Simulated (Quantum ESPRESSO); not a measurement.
**Collinear magnetic orders of MnSb with Quantum ESPRESSO**

Does MnSb prefer parallel or opposed moments, or none?

Calculated with Quantum ESPRESSO 7.5; LDA; plane waves with GBRV 1.5 LDA potentials, no spin-orbit coupling.

The database entry behind the starting cell differs from later determinations by our own check (a about 0.5 % long), so it need not match the best structure at ambient conditions.

## Step 1: The structure

Symmetry: P6_3/mmc, No. 194, hexagonal system. Conventional cell: a = 4.150 Å, b = 4.150 Å, c = 5.780 Å, α = 90.00°, β = 90.00°, γ = 120.00°. Nearest to Mn lie 6 Sb at 2.80 Å and 2 Mn at 2.89 Å. Sb has 6 Mn at 2.80 Å nearest. Farther neighbours are not listed.

The cell comes from the Crystallography Open Database.

## Step 2: Start 1: ferro ++

The signs are those of the starting moments on the seeded atoms, the atoms that are given a moment.

File pw.in:

```
&CONTROL
  calculation = 'scf'
  prefix = 'pwscf'
  outdir = './tmp'
  pseudo_dir = './pseudo'
  disk_io = 'nowf'
/
&SYSTEM
  ibrav = 0
  nat = 4
  ntyp = 2
  ecutwfc = 40
  ecutrho = 280
  nbnd = 43
  occupations = 'smearing'
  smearing = 'fd'
  degauss = 0.00734986
  nspin = 2
  starting_magnetization(1) = 0.2333
  starting_magnetization(2) = 0
/
&ELECTRONS
  conv_thr = 8d-09
  electron_maxstep = 150
  mixing_beta = 0.3
/
ATOMIC_SPECIES
Mn     54.9380 mn_lda_v1.5.uspp.F.UPF
Sb    121.7600 sb_lda_v1.4.uspp.F.UPF
CELL_PARAMETERS angstrom
   4.1500000000    0.0000000000    0.0000000000
  -2.0750000000    3.5940054257    0.0000000000
   0.0000000000    0.0000000000    5.7800000000
ATOMIC_POSITIONS crystal
Mn      0.0000000000    0.0000000000    0.0000000000
Mn      0.0000000000    0.0000000000    0.5000000000
Sb      0.3333333333    0.6666666667    0.2500000000
Sb      0.6666666667    0.3333333333    0.7500000000
K_POINTS automatic
8 8 8 0 0 0
```

Run with:

```sh
$ OMP_NUM_THREADS=1 mpirun -n 4 pw.x -nk 4 -in pw.in > pw.out
```

The log of the run:

```text
Program PWSCF v.7.5 starts

     Message from routine setup:
     using ibrav=0 with symmetry is DISCOURAGED, use correct ibrav instead

     K-points division:     npool     =       4
     Subspace diagonalization in iterative solution of the eigenvalue problem:

     G-vector sticks info
     --------------------
     sticks:   dense  smooth     PW     G-vecs:    dense   smooth      PW
     Sum        1189     673    199                46007    19843    3223

     Using Slab Decomposition

     bravais-lattice index     =            0
     lattice parameter (alat)  =       7.8424  a.u.
     unit-cell volume          =     581.7699 (a.u.)^3
     number of atoms/cell      =            4
     number of atomic types    =            2
     number of electrons       =        60.00
     number of Kohn-Sham states=           43
     kinetic-energy cutoff     =      40.0000  Ry
     charge density cutoff     =     280.0000  Ry
     scf convergence threshold =      8.0E-09
     mixing beta               =       0.3000
     number of iterations used =            8  plain     mixing
     Exchange-correlation=  SLA  PZ   NOGX NOGC
                           (   1   1   0   0   0   0   0)

     celldm(1)=   7.842363  celldm(2)=   0.000000  celldm(3)=   0.000000
     celldm(4)=   0.000000  celldm(5)=   0.000000  celldm(6)=   0.000000

     crystal axes: (cart. coord. in units of alat)
               a(1) = (   1.000000   0.000000   0.000000 )
               a(2) = (  -0.500000   0.866025   0.000000 )
               a(3) = (   0.000000   0.000000   1.392771 )

     reciprocal axes: (cart. coord. in units 2 pi/alat)
               b(1) = (  1.000000  0.577350 -0.000000 )
               b(2) = (  0.000000  1.154701  0.000000 )
               b(3) = (  0.000000 -0.000000  0.717993 )

     PseudoPot. # 1 for Mn read from file:
     mn_lda_v1.5.uspp.F.UPF
     Pseudo is Ultrasoft + core correction, Zval = 15.0
     Generated by new atomic code, or converted to UPF format
     Using radial grid of  859 points,  6 beta functions with:
                l(1) =   0
                l(2) =   0
                l(3) =   1
                l(4) =   1
                l(5) =   2
                l(6) =   2
     Q(r) pseudized with  8 coefficients,  rinner =    0.950   0.950   0.950
                                                       0.950   0.950

     PseudoPot. # 2 for Sb read from file:
     sb_lda_v1.4.uspp.F.UPF
     Pseudo is Ultrasoft + core correction, Zval = 15.0
     Generated by new atomic code, or converted to UPF format
     Using radial grid of  891 points,  6 beta functions with:
                l(1) =   0
                l(2) =   0
                l(3) =   1
                l(4) =   1
                l(5) =   2
                l(6) =   2
     Q(r) pseudized with  8 coefficients,  rinner =    1.350   1.350   1.350
                                                       1.350   1.350

     atomic species   valence    mass     pseudopotential
     Mn               15.00    54.93800     Mn( 1.00)
     Sb               15.00   121.76000     Sb( 1.00)

     Starting magnetic structure
     atomic species   magnetization
     Mn              0.233
     Sb              0.000

     24 Sym. Ops., with inversion, found (12 have fractional translation)

   Cartesian axes

     site n.     atom                  positions (alat units)
         1        Mn     tau(   1) = (   0.0000000   0.0000000   0.0000000  )
         2        Mn     tau(   2) = (   0.0000000   0.0000000   0.6963855  )
         3        Sb     tau(   3) = (  -0.0000000   0.5773503   0.3481928  )
         4        Sb     tau(   4) = (   0.5000000   0.2886751   1.0445783  )

     number of k points=    50  Fermi-Dirac smearing, width (Ry)=  0.0073
                       cart. coord. in units 2pi/alat
        k(    1) = (   0.0000000   0.0000000   0.0000000), wk =   0.0019531
        k(    2) = (   0.0000000   0.0000000   0.0897491), wk =   0.0039062
        k(    3) = (   0.0000000   0.0000000   0.1794983), wk =   0.0039062
        k(    4) = (   0.0000000   0.0000000   0.2692474), wk =   0.0039062
        k(    5) = (   0.0000000   0.0000000  -0.3589965), wk =   0.0019531
        [... 45 further k-points ...]

     Dense  grid:    46007 G-vectors     FFT dimensions: (  45,  45,  60)

     Smooth grid:    19843 G-vectors     FFT dimensions: (  32,  32,  48)

     Check: negative core charge=   -0.000030
     Generating pointlists ...
     new r_m :   0.2781 (alat units)  2.1811 (a.u.) for type    1
     new r_m :   0.2781 (alat units)  2.1811 (a.u.) for type    2

     Initial potential from superposition of free atoms

     starting charge      56.9998, renormalised to      60.0000
     Starting wfcs are   44 randomized atomic wfcs

     Self-consistent Calculation

     iteration #  1     ecut=    40.00 Ry     beta= 0.30
     Davidson diagonalization with overlap
     ethr =  1.00E-02,  avg # of iterations =  6.0

     total energy              =    -788.32565746 Ry
     estimated scf accuracy    <      11.66635508 Ry

     total magnetization       =     3.91 Bohr mag/cell
     absolute magnetization    =     4.15 Bohr mag/cell

     iteration #  2     ecut=    40.00 Ry     beta= 0.30
     Davidson diagonalization with overlap
     ethr =  1.00E-02,  avg # of iterations =  3.2

     total energy              =    -789.11463024 Ry
     estimated scf accuracy    <      18.65844708 Ry

     total magnetization       =     1.42 Bohr mag/cell
     absolute magnetization    =     1.99 Bohr mag/cell

     iteration #  3     ecut=    40.00 Ry     beta= 0.30
     Davidson diagonalization with overlap
     ethr =  1.00E-02,  avg # of iterations =  2.0

     total energy              =    -791.36358850 Ry
     estimated scf accuracy    <       0.70543570 Ry

     total magnetization       =     5.80 Bohr mag/cell
     absolute magnetization    =     6.22 Bohr mag/cell

     [... further iterations left out ...]

     iteration # 11     ecut=    40.00 Ry     beta= 0.30
     Davidson diagonalization with overlap
     ethr =  3.22E-09,  avg # of iterations =  2.2

     total energy              =    -791.45823988 Ry
     estimated scf accuracy    <       0.00000287 Ry

     total magnetization       =     6.50 Bohr mag/cell
     absolute magnetization    =     7.21 Bohr mag/cell

     iteration # 12     ecut=    40.00 Ry     beta= 0.30
     Davidson diagonalization with overlap
     ethr =  3.22E-09,  avg # of iterations =  2.1

     total energy              =    -791.45824017 Ry
     estimated scf accuracy    <       0.00000002 Ry

     total magnetization       =     6.50 Bohr mag/cell
     absolute magnetization    =     7.21 Bohr mag/cell

     iteration # 13     ecut=    40.00 Ry     beta= 0.30
     Davidson diagonalization with overlap
     ethr =  3.36E-11,  avg # of iterations =  3.4

     total energy              =    -791.45824020 Ry
     estimated scf accuracy    <       0.00000001 Ry

     total magnetization       =     6.50 Bohr mag/cell
     absolute magnetization    =     7.21 Bohr mag/cell

     iteration # 14     ecut=    40.00 Ry     beta= 0.30
     Davidson diagonalization with overlap
     ethr =  1.79E-11,  avg # of iterations =  2.0

     Magnetic moment per site  (integrated on atomic sphere of radius R)
     atom   1 (R=0.278)  charge= 13.7401  magn=  3.2944
     atom   2 (R=0.278)  charge= 13.7401  magn=  3.2944
     atom   3 (R=0.278)  charge= 12.4944  magn= -0.1060
     atom   4 (R=0.278)  charge= 12.4944  magn= -0.1060

     End of self-consistent calculation

     Number of k-points >= 100: set verbosity='high' to print the bands.

     the Fermi energy is    11.7256 ev

!    total energy              =    -791.45824020 Ry
     estimated scf accuracy    <          1.3E-09 Ry
     smearing contrib. (-TS)   =      -0.00650873 Ry
     internal energy E=F+TS    =    -791.45173147 Ry

     The total energy is F=E-TS. E is the sum of the following terms:
     one-electron contribution =    -399.99212473 Ry
     hartree contribution      =     228.74470304 Ry
     xc contribution           =    -139.36333833 Ry
     ewald contribution        =    -480.84097145 Ry

     total magnetization       =     6.50 Bohr mag/cell
     absolute magnetization    =     7.21 Bohr mag/cell

     convergence has been achieved in  14 iterations

=------------------------------------------------------------------------------=
   JOB DONE.
=------------------------------------------------------------------------------=
```

The job ended after 39 s (4 MPI ranks of Intel Xeon Platinum 8375C at 2.90GHz (Ice Lake), shared host; peak memory 0.63 GiB; 2.6 min of CPU time).

Spin moment in the atom's sphere by atom:

```
atom  spin moment in the atom's sphere (μB)
 Mn1                                   3.29
 Mn2                                   3.29
 Sb3                                  -0.11
 Sb4                                  -0.11
```

Numbers from this step:

```yaml
smearing_term_ts: 0.08856 eV
magnetization: 6.498 μB
absolute_magnetization: 7.206 μB
final_state: ferromagnetic
```

## Step 3: Run 2 (antiferro +−)

pw.in, as its differences from that of step 2:

```diff
@@ -10,6 +10,6 @@
   nat = 4
-  ntyp = 2
+  ntyp = 3
   ecutwfc = 40
   ecutrho = 280
-  nbnd = 43
+  nbnd = 39
   occupations = 'smearing'
@@ -19,3 +19,4 @@
   starting_magnetization(1) = 0.2333
-  starting_magnetization(2) = 0
+  starting_magnetization(2) = -0.2333
+  starting_magnetization(3) = 0
 /
@@ -27,3 +28,4 @@
 ATOMIC_SPECIES
-Mn     54.9380 mn_lda_v1.5.uspp.F.UPF
+Mn1    54.9380 mn_lda_v1.5.uspp.F.UPF
+Mn2    54.9380 mn_lda_v1.5.uspp.F.UPF
 Sb    121.7600 sb_lda_v1.4.uspp.F.UPF
@@ -34,4 +36,4 @@
 ATOMIC_POSITIONS crystal
-Mn      0.0000000000    0.0000000000    0.0000000000
-Mn      0.0000000000    0.0000000000    0.5000000000
+Mn1     0.0000000000    0.0000000000    0.0000000000
+Mn2     0.0000000000    0.0000000000    0.5000000000
 Sb      0.3333333333    0.6666666667    0.2500000000
```

The log of the run:

```text
[banner, memory and clock lines left out]
Program PWSCF v.7.5 starts

     Message from routine setup:
     using ibrav=0 with symmetry is DISCOURAGED, use correct ibrav instead

     bravais-lattice index     =            0
     lattice parameter (alat)  =       7.8424  a.u.
     unit-cell volume          =     581.7699 (a.u.)^3
     number of atoms/cell      =            4
     number of atomic types    =            3
     number of electrons       =        60.00
     number of Kohn-Sham states=           39
     kinetic-energy cutoff     =      40.0000  Ry
     charge density cutoff     =     280.0000  Ry
     scf convergence threshold =      8.0E-09
     mixing beta               =       0.3000
     number of iterations used =            8  plain     mixing
     Exchange-correlation=  SLA  PZ   NOGX NOGC
                           (   1   1   0   0   0   0   0)

     celldm(1)=   7.842363  celldm(2)=   0.000000  celldm(3)=   0.000000
     celldm(4)=   0.000000  celldm(5)=   0.000000  celldm(6)=   0.000000

     crystal axes: (cart. coord. in units of alat)
               a(1) = (   1.000000   0.000000   0.000000 )
               a(2) = (  -0.500000   0.866025   0.000000 )
               a(3) = (   0.000000   0.000000   1.392771 )

     reciprocal axes: (cart. coord. in units 2 pi/alat)
               b(1) = (  1.000000  0.577350 -0.000000 )
               b(2) = (  0.000000  1.154701  0.000000 )
               b(3) = (  0.000000 -0.000000  0.717993 )

     PseudoPot. # 1 for Mn read from file:
     mn_lda_v1.5.uspp.F.UPF
     Pseudo is Ultrasoft + core correction, Zval = 15.0

     PseudoPot. # 2 for Mn read from file:
     mn_lda_v1.5.uspp.F.UPF
     Pseudo is Ultrasoft + core correction, Zval = 15.0

     PseudoPot. # 3 for Sb read from file:
     sb_lda_v1.4.uspp.F.UPF
     Pseudo is Ultrasoft + core correction, Zval = 15.0

     atomic species   valence    mass     pseudopotential
     Mn1              15.00    54.93800     Mn( 1.00)
     Mn2              15.00    54.93800     Mn( 1.00)
     Sb               15.00   121.76000     Sb( 1.00)

     Starting magnetic structure
     atomic species   magnetization
     Mn1             0.233
     Mn2            -0.233
     Sb              0.000

     12 Sym. Ops., with inversion, found

   Cartesian axes

     site n.     atom                  positions (alat units)
         1        Mn1    tau(   1) = (   0.0000000   0.0000000   0.0000000  )
         2        Mn2    tau(   2) = (   0.0000000   0.0000000   0.6963855  )
         3        Sb     tau(   3) = (  -0.0000000   0.5773503   0.3481928  )
         4        Sb     tau(   4) = (   0.5000000   0.2886751   1.0445783  )

     number of k points=    65  Fermi-Dirac smearing, width (Ry)=  0.0073
                       cart. coord. in units 2pi/alat
        k(    1) = (   0.0000000   0.0000000   0.0000000), wk =   0.0019531
        k(    2) = (   0.0000000   0.0000000   0.0897491), wk =   0.0039062
        k(    3) = (   0.0000000   0.0000000   0.1794983), wk =   0.0039062
        k(    4) = (   0.0000000   0.0000000   0.2692474), wk =   0.0039062
        k(    5) = (   0.0000000   0.0000000  -0.3589965), wk =   0.0019531
        [... 60 further k-points ...]

     Dense  grid:    46007 G-vectors     FFT dimensions: (  45,  45,  60)

     Smooth grid:    19843 G-vectors     FFT dimensions: (  32,  32,  45)

     Check: negative core charge=   -0.000030
     Generating pointlists ...
     new r_m :   0.2781 (alat units)  2.1811 (a.u.) for type    1
     new r_m :   0.2781 (alat units)  2.1811 (a.u.) for type    2
     new r_m :   0.2781 (alat units)  2.1811 (a.u.) for type    3

     Initial potential from superposition of free atoms

     starting charge      56.9998, renormalised to      60.0000
     Starting wfcs are   44 randomized atomic wfcs

     Self-consistent Calculation

     iteration #  1     ecut=    40.00 Ry     beta= 0.30
     Davidson diagonalization with overlap
     ethr =  1.00E-02,  avg # of iterations =  3.6

     total energy              =    -788.63225638 Ry
     estimated scf accuracy    <      10.98014984 Ry

     total magnetization       =    -0.00 Bohr mag/cell
     absolute magnetization    =     4.31 Bohr mag/cell

     iteration #  2     ecut=    40.00 Ry     beta= 0.30
     Davidson diagonalization with overlap
     ethr =  1.00E-02,  avg # of iterations =  4.0

     total energy              =    -789.28194327 Ry
     estimated scf accuracy    <      16.52241299 Ry

     total magnetization       =     0.01 Bohr mag/cell
     absolute magnetization    =     2.28 Bohr mag/cell

     [... further iterations left out ...]

     iteration # 14     ecut=    40.00 Ry     beta= 0.30
     Davidson diagonalization with overlap
     ethr =  1.95E-10,  avg # of iterations =  3.4

     total energy              =    -791.44387122 Ry
     estimated scf accuracy    <       0.00000005 Ry

     total magnetization       =    -0.00 Bohr mag/cell
     absolute magnetization    =     6.92 Bohr mag/cell

     iteration # 15     ecut=    40.00 Ry     beta= 0.30
     Davidson diagonalization with overlap
     ethr =  7.62E-11,  avg # of iterations =  2.6

     Magnetic moment per site  (integrated on atomic sphere of radius R)
     atom   1 (R=0.278)  charge= 13.7422  magn=  3.2176
     atom   2 (R=0.278)  charge= 13.7422  magn= -3.2177
     atom   3 (R=0.278)  charge= 12.4896  magn= -0.0000
     atom   4 (R=0.278)  charge= 12.4896  magn= -0.0000

     End of self-consistent calculation

     Number of k-points >= 100: set verbosity='high' to print the bands.

     the Fermi energy is    11.7026 ev

!    total energy              =    -791.44387125 Ry
     estimated scf accuracy    <          2.2E-09 Ry
     smearing contrib. (-TS)   =      -0.00998699 Ry
     internal energy E=F+TS    =    -791.43388426 Ry

     The total energy is F=E-TS. E is the sum of the following terms:
     one-electron contribution =    -399.93670548 Ry
     hartree contribution      =     228.68083643 Ry
     xc contribution           =    -139.33704377 Ry
     ewald contribution        =    -480.84097145 Ry

     total magnetization       =    -0.00 Bohr mag/cell
     absolute magnetization    =     6.92 Bohr mag/cell

     convergence has been achieved in  15 iterations
```

It took 45 s on 4 MPI ranks; peak memory 0.67 GiB; 3 min of CPU time.

Spin moment in the atom's sphere by atom:

```
atom  spin moment in the atom's sphere (μB)
 Mn1                                   3.22
 Mn2                                  -3.22
 Sb3                                   0.00
 Sb4                                   0.00
```

Read from the output:

```
smearing term TS       : 0.1359 eV
magnetization          : 0 μB
absolute magnetization : 6.923 μB
final state            : antiferromagnetic
```

[end of part 1 of 2]

[Logs and program files are shortened in this print: banners, set-up blocks, solver, clock and traceback lines can be left out without a mark of their own.]

[Logs are printed without paths, hosts, clocks, repeated set-up lines and the standing remarks that a program may print on its own settings, such as how far it seeks lower states.]

[Hosts, paths, dates, database ids (printed as entryN), source tags and the programs' standing remarks are cut or masked in the printed files.]

[Where a cell is said to come from a database of computed structures, the database is the Materials Project.]
